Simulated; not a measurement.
# MgB2 (P6/mmm): cost and accuracy of phonon frequencies, part 3 of 3

Wanted: the same phonon run on MgB2 (P6/mmm) at several levels of theory.

DFT PBEsol, scalar-relativistic, plane waves, PAW (the session's first sound run).

So far, highest optical mode at the zone centre (no LO-TO term) (cm⁻¹): step 4 (phonons at this level, cutoff 420 eV, level PBEsol, PAW) 692; step 6 (LDA, PAW, cell volume -3.0 %) 709; step 8 (PBE, PAW, cell volume +1.5 %) 686.

### Step 10. Phonons at this level, cutoff 420 eV, level PBE+D3(BJ), PAW

Level of this step: DFT PBE+D3(BJ), scalar-relativistic, plane waves, PAW.

Phonons at this level's own cell.

File input.yaml:

```yaml
crystal:
  lattice:
    - [3.0461779375, 0.0, 0.0]
    - [-1.5230889688, 2.6380674783, 0.0]
    - [0.0, 0.0, 3.4734092325]
  atoms:
    - { symbol: Mg, position: [0.0, 0.0, 0.0] }
    - { symbol: B, position: [0.3333333333, 0.6666666667, 0.5] }
    - { symbol: B, position: [0.6666666667, 0.3333333333, 0.5] }
kpoints:
  mp_grid: { grid: [15, 15, 12] }
hamiltonian:
  xc: pbe
  dispersion: d3bj
scf:
  occupations: { method: methfessel_paxton, width: 0.2 }
output:
  eigenvalues: true
phonons:
  method: dfpt
```

Launch:

```sh
$ dft run input.yaml --threads 4 --pin off --max-ram 16384MiB --backend cpu --events-out ev --progress --plain --runs-dir out
```

Numbers of over 12 decimals in the logs are rounded to 6 here.

The program printed:

```text
[...]
Crystal: 3 atoms, lattice volume = 27.912 Å³
Basis set: ecut = 420 eV, 539 PW (Γ), exchange–correlation on 48×48×48 points (8 copies of the dense FFT grid, shifted against one another)
Bands: 12, of which v1, the nominal top of the filled ones, is band 8 counted from 1 (7 counted from 0)
Symmetry: 24 space group operations
k-points: 448 of 2700 (irreducible under 4 space group operations, time reversal used)
[...]
pairwise dispersion correction: d3bj (s6 = 1.0, s8 = 0.7875, a1 = 0.4289, a2_bohr = 4.4407), with the weights of each atom's references fixed at the reference crystal's, and the forces and stress that the weights' published response gives there kept as a pressure on the atom's counted neighbours (hamiltonian.dispersion)
  ASR residual per site (eV/Å²): 7.03e-6 5.45e-6 5.45e-6
  Γ frequencies (cm⁻¹): 0.00 0.00 0.00 350.37 350.37 426.16 599.60 599.60 701.24
[...]
[key lines of the parts left out:]
SCF converged after 10 iterations
Free energy (F): -2236.889636 eV
Fermi energy:    9.659405 eV
```

It took 16 s on 4 threads of Arm Neoverse V1, shared host; peak memory 0.7 GiB.

The highest optical mode at the zone centre (no LO-TO term) is 701.2 cm⁻¹, +9.5 cm⁻¹ against the base run, at a volume -1.9 % from the base. Acoustic zeros apart, the lowest mode solved is real, 350 cm⁻¹.

### Step 11. Relaxation at the next level, cutoff 500 eV, level r2SCAN, PAW

The meta-GGA r2SCAN uses the kinetic energy density and often gives cells nearer experiment than a GGA. The cell is relaxed at this level first, starting from the base cell; the level goes from PBEsol, PAW to r2SCAN, PAW, with a cutoff of 500 eV.

This step: DFT r2SCAN, scalar-relativistic, plane waves, PAW.

File input.yaml:

```yaml
crystal:
  lattice:
    - [3.0621348702, 0.0, 0.0]
    - [-1.5310674351, 2.6518865874, 0.0]
    - [0.0, 0.0, 3.5030699025]
  atoms:
    - { symbol: Mg, position: [0.0, 0.0, 0.0] }
    - { symbol: B, position: [0.3333333333, 0.6666666667, 0.5] }
    - { symbol: B, position: [0.6666666667, 0.3333333333, 0.5] }
kpoints:
  mp_grid: { grid: [15, 15, 12] }
hamiltonian:
  xc: r2scan
scf:
  occupations: { method: methfessel_paxton, width: 0.2 }
output:
  forces: true
  stress: true
  eigenvalues: true
relax:
  adjacent_minimum: "off"
  f_tol: 0.001
  max_steps: 60
  cell: { stress_tol: 0.01 }
```

The program printed:

```text
[...]
Crystal: 3 atoms, lattice volume = 28.446 Å³
Basis set: ecut = 500 eV, 745 PW (Γ), exchange–correlation on 96×96×108 points (64 copies of the dense FFT grid, shifted against one another)
Bands: 12, of which v1, the nominal top of the filled ones, is band 8 counted from 1 (7 counted from 0)
Symmetry: 24 space group operations
[...]
k-points: 189 of 2700
[...]
--- Relaxed structure (4 steps of the walk, 4 accepted, 1 SCFs on fresh bases) ---
[...]
cell:  # Å, volume = 28.6511 Å³
    - [3.066212, 0, 0]
    - [-1.533106, 2.655418, 2.8698343544892297e-19]
    - [0, 3.7909729624653065e-19, 3.518893]
  atoms:
    - { symbol: Mg, position: [0, 0, 0.0] }
    - { symbol: B, position: [0.333333, 0.666667, 0.500000] }
    - { symbol: B, position: [0.666667, 0.333333, 0.500000] }
[key lines of the parts left out:]
SCF converged after 5 iterations
Free energy (F): -2240.060801 eV
Fermi energy:    9.388752 eV
P = ⅓ Tr σ = 0.0006 GPa (0.006 kbar)
```

Wall time 10 s (4 threads); peak memory 0.45 GiB; 38 s of CPU time.

Step by step:

```
step  energy less that of the first step (eV)  largest force component (eV/Å)  pressure (GPa)  volume (Å³)
   1                                   0.0000                          0.0000            1.01        28.45
   2                                  -0.0006                          0.0000            0.33        28.59
   3                                  -0.0007                          0.0000           -0.04        28.66
   4                                  -0.0007                          0.0000            0.00        28.65
  5*                                  -0.0007                          0.0000            0.00        28.65
```

Relaxation steps marked * repeat the geometry before them on a plane-wave basis chosen anew for their cell, so energy and pressure can jump there.

The run keeps the 24 symmetry operations that it works with, so distortions that break them were not tested.

```
conventional cell, symmetrised  before  after  change
                         a (Å)   3.062  3.066  +0.1 %
                         b (Å)   3.062  3.066  +0.1 %
                         c (Å)   3.503  3.519  +0.5 %
              volume (Å³/atom)    9.48   9.55  +0.7 %
```

Final coordinates:

```xyz
3
Lattice="3.0662 0.0000 0.0000 -1.5331 2.6554 0.0000 0.0000 0.0000 3.5189" Properties=species:S:1:pos:R:3 pbc="T T T"
Mg    0.0000    0.0000    0.0000
B     0.0000    1.7703    1.7594
B     1.5331    0.8851    1.7594
```

The volume is 9.55 Å³/atom, +0.7 % against the base level.

The cell grew by 0.7 % in volume.

### Step 12. Phonons at this level, cutoff 500 eV, level r2SCAN, PAW

Phonons at this level's own cell.

input.yaml, the sections that differ from step 11:

```yaml
crystal:
  lattice:
    - [3.066212183, 0.0, 0.0]
    - [-1.5331060915, 2.6554176439, 0.0]
    - [0.0, 0.0, 3.5188931024]
  atoms:
    - { symbol: Mg, position: [0.0, 0.0, 0.0] }
    - { symbol: B, position: [0.3333333333, 0.6666666667, 0.5] }
    - { symbol: B, position: [0.6666666667, 0.3333333333, 0.5] }
output:
  eigenvalues: true
phonons:
  method: dfpt
# kpoints, hamiltonian, scf: as in step 11
# relax: removed
```

The program printed:

```text
[...]
Crystal: 3 atoms, lattice volume = 28.651 Å³
Basis set: ecut = 500 eV, 745 PW (Γ), exchange–correlation on 120×120×135 points (125 copies of the dense FFT grid, shifted against one another)
Bands: 12, of which v1, the nominal top of the filled ones, is band 8 counted from 1 (7 counted from 0)
Symmetry: 24 space group operations
k-points: 728 of 2700 (irreducible under 2 space group operations, time reversal used)
[...]
k-point 2: bands = [... 4 lower, -3.6796, 4.6492, 9.9005, 9.9005, 13.4713, 16.1975, 16.1975, 18.0833]
  k-point 727: bands = [... 4 lower, -0.8966, 3.5286, 5.1689, 8.5608, 13.3088, 14.7431, 17.2356, 18.3750]
[...]
ASR residual: 2.413e-4 → 0.000e0 eV/Å²; symmetrization residual: 2.651e-6 eV/Å²
  ASR residual per site (eV/Å²): 2.41e-4 1.46e-4 1.46e-4
  Γ frequencies (cm⁻¹): 0.00 0.00 0.00 340.01 340.01 403.09 573.37 573.37 707.84
[...]
[key lines of the parts left out:]
SCF converged after 9 iterations
Free energy (F): -2240.060828 eV
Fermi energy:    9.388751 eV
```

Elapsed: 90 s, on 4 threads; peak memory 1.4 GiB; 5.9 min of CPU time.

Patterns of degenerate modes are one choice out of their space. The modes at Γ (shares of kinetic energy by element, %):

```
mode  frequency (cm⁻¹)  symmetry  Mg %  B %
   1               0.0  acoustic    53   47
   2               0.0  acoustic    53   47
   3               0.0  acoustic    53   47
   4             340.0       E1u    47   53
   5             340.0       E1u    47   53
   6             403.1       A2u    47   53
   7             573.4       E2g     0  100
   8             573.4       E2g     0  100
   9             707.8       B1g     0  100
```

The highest optical mode at the zone centre (no LO-TO term) is 707.8 cm⁻¹, +16.1 cm⁻¹ against the base run, at a volume +0.7 % from the base. Acoustic zeros apart, the lowest mode solved is real, 340 cm⁻¹.

### Step 13. Side by side

Times are for 4 threads of Arm Neoverse V1, shared host. The runs compared:

```
no.            level  highest optical mode at the zone centre (no LO-TO term) (cm⁻¹)  volume per atom (Å³)  lowest optical zone-centre mode (cm⁻¹)  time  memory (GiB)
  1      PBEsol, PAW                                                           691.8                 9.482                                   339.1  15 s          0.71
  2         LDA, PAW                                                           708.6                 9.195                                   346.8  15 s          0.69
  3         PBE, PAW                                                           686.2                 9.627                                   329.7  15 s          0.71
  4  PBE+D3(BJ), PAW                                                           701.2                 9.304                                   350.4  16 s          0.70
  5      r2SCAN, PAW                                                           707.8                 9.550                                   340.0  90 s           1.4
```

### Step 14. The ladder

All rungs together, with their cost.

Cost is the CPU time of the rung's last relaxation and its phonon run. Ladder, by row:

```
          level  volume (Å³/atom)  gap on mesh (eV)  highest optical mode at Γ (cm⁻¹)  lowest solved mode, acoustic zeros apart (cm⁻¹)  highest frequency (cm⁻¹)  zero-point energy (eV/cell)  mean ε∞  core-minutes
    PBEsol, PAW             9.482                 0                             691.8                                            339.1                         –                            –        –           1.1
       LDA, PAW             9.195                 0                             708.6                                            346.8                         –                            –        –           1.4
       PBE, PAW             9.627                 0                             686.2                                            329.7                         –                            –        –           1.5
PBE+D3(BJ), PAW             9.304                 0                             701.2                                            350.4                         –                            –        –           1.5
    r2SCAN, PAW              9.55                 0                             707.8                                              340                         –                            –        –           6.5
```

### Step 15. What came out

```yaml
highest_optical_mode_at_the_zone_centre_no_lo_to_term_pbesol_paw: 692 cm⁻¹
highest_optical_mode_at_the_zone_centre_no_lo_to_term_lda_paw: 709 cm⁻¹
highest_optical_mode_at_the_zone_centre_no_lo_to_term_pbe_paw: 686 cm⁻¹
highest_optical_mode_at_the_zone_centre_no_lo_to_term_pbe_d3_bj_paw: 701 cm⁻¹
highest_optical_mode_at_the_zone_centre_no_lo_to_term_r2scan_paw: 708 cm⁻¹
```

What this shows: By the CPU time of the phonon run, the cheapest rung within 2 % of the dearest one (r2SCAN, PAW, 708 cm⁻¹) in this frequency is LDA, PAW (709 cm⁻¹). Cost alone does not say which rung is right; that takes a measurement or a higher method. Across the rungs the highest optical mode at the zone centre (no LO-TO term) spans 686 cm⁻¹ (PBE, PAW) to 709 cm⁻¹ (LDA, PAW), a spread of 3.2 % of the base value, while the cell spans 9.20 (LDA, PAW) to 9.63 Å³/atom (PBE, PAW). The phonon runs cost from 56 s (LDA, PAW) to 5.9 min (r2SCAN, PAW) of CPU time. The lowest optical mode at Γ spans 330 cm⁻¹ (PBE, PAW) to 350 cm⁻¹ (PBE+D3(BJ), PAW). With no gap, or one that is small against the smearing, the frequencies hang on the k mesh and the smearing, most of all near Kohn anomalies. In the phonons the program treats the change of the C6 weights of the dispersion term with coordination only in part. These are harmonic frequencies at zero temperature: anharmonic shifts, linewidths and thermal expansion are left out.

Calculation against experiment:

| quantity | measured | PBEsol, PAW | LDA, PAW | PBE, PAW | PBE+D3(BJ), PAW | r2SCAN, PAW |
| --- | --- | --- | --- | --- | --- | --- |
| Raman mode, E2g in-plane boron … (cm⁻¹) | 605 | 590 (-2.5 %) | 596 (-1.5 %) | 569 (-5.9 %) | 600 (-0.9 %) | 573 (-5.2 %) |

Measured values from arxiv:cond-mat/0106356 (2001).

**Verdict.** For the Raman mode, of the levels listed nearest comes PBE+D3(BJ), PAW (-0.9 %, good agreement) and farthest PBE, PAW (-5.9 %, fair agreement). The grades are ours: good and fair within 3 and 7 % for the Raman mode. For Raman mode the calculation has a static lattice, without zero-point motion or thermal expansion.

[Logs are printed without paths, hosts, clocks, repeated set-up lines and the standing remarks that a program may print on its own settings, such as how far it seeks lower states.]

[Hosts, paths, dates, database ids (printed as entryN), source tags and the programs' standing remarks are cut or masked in the printed files.]
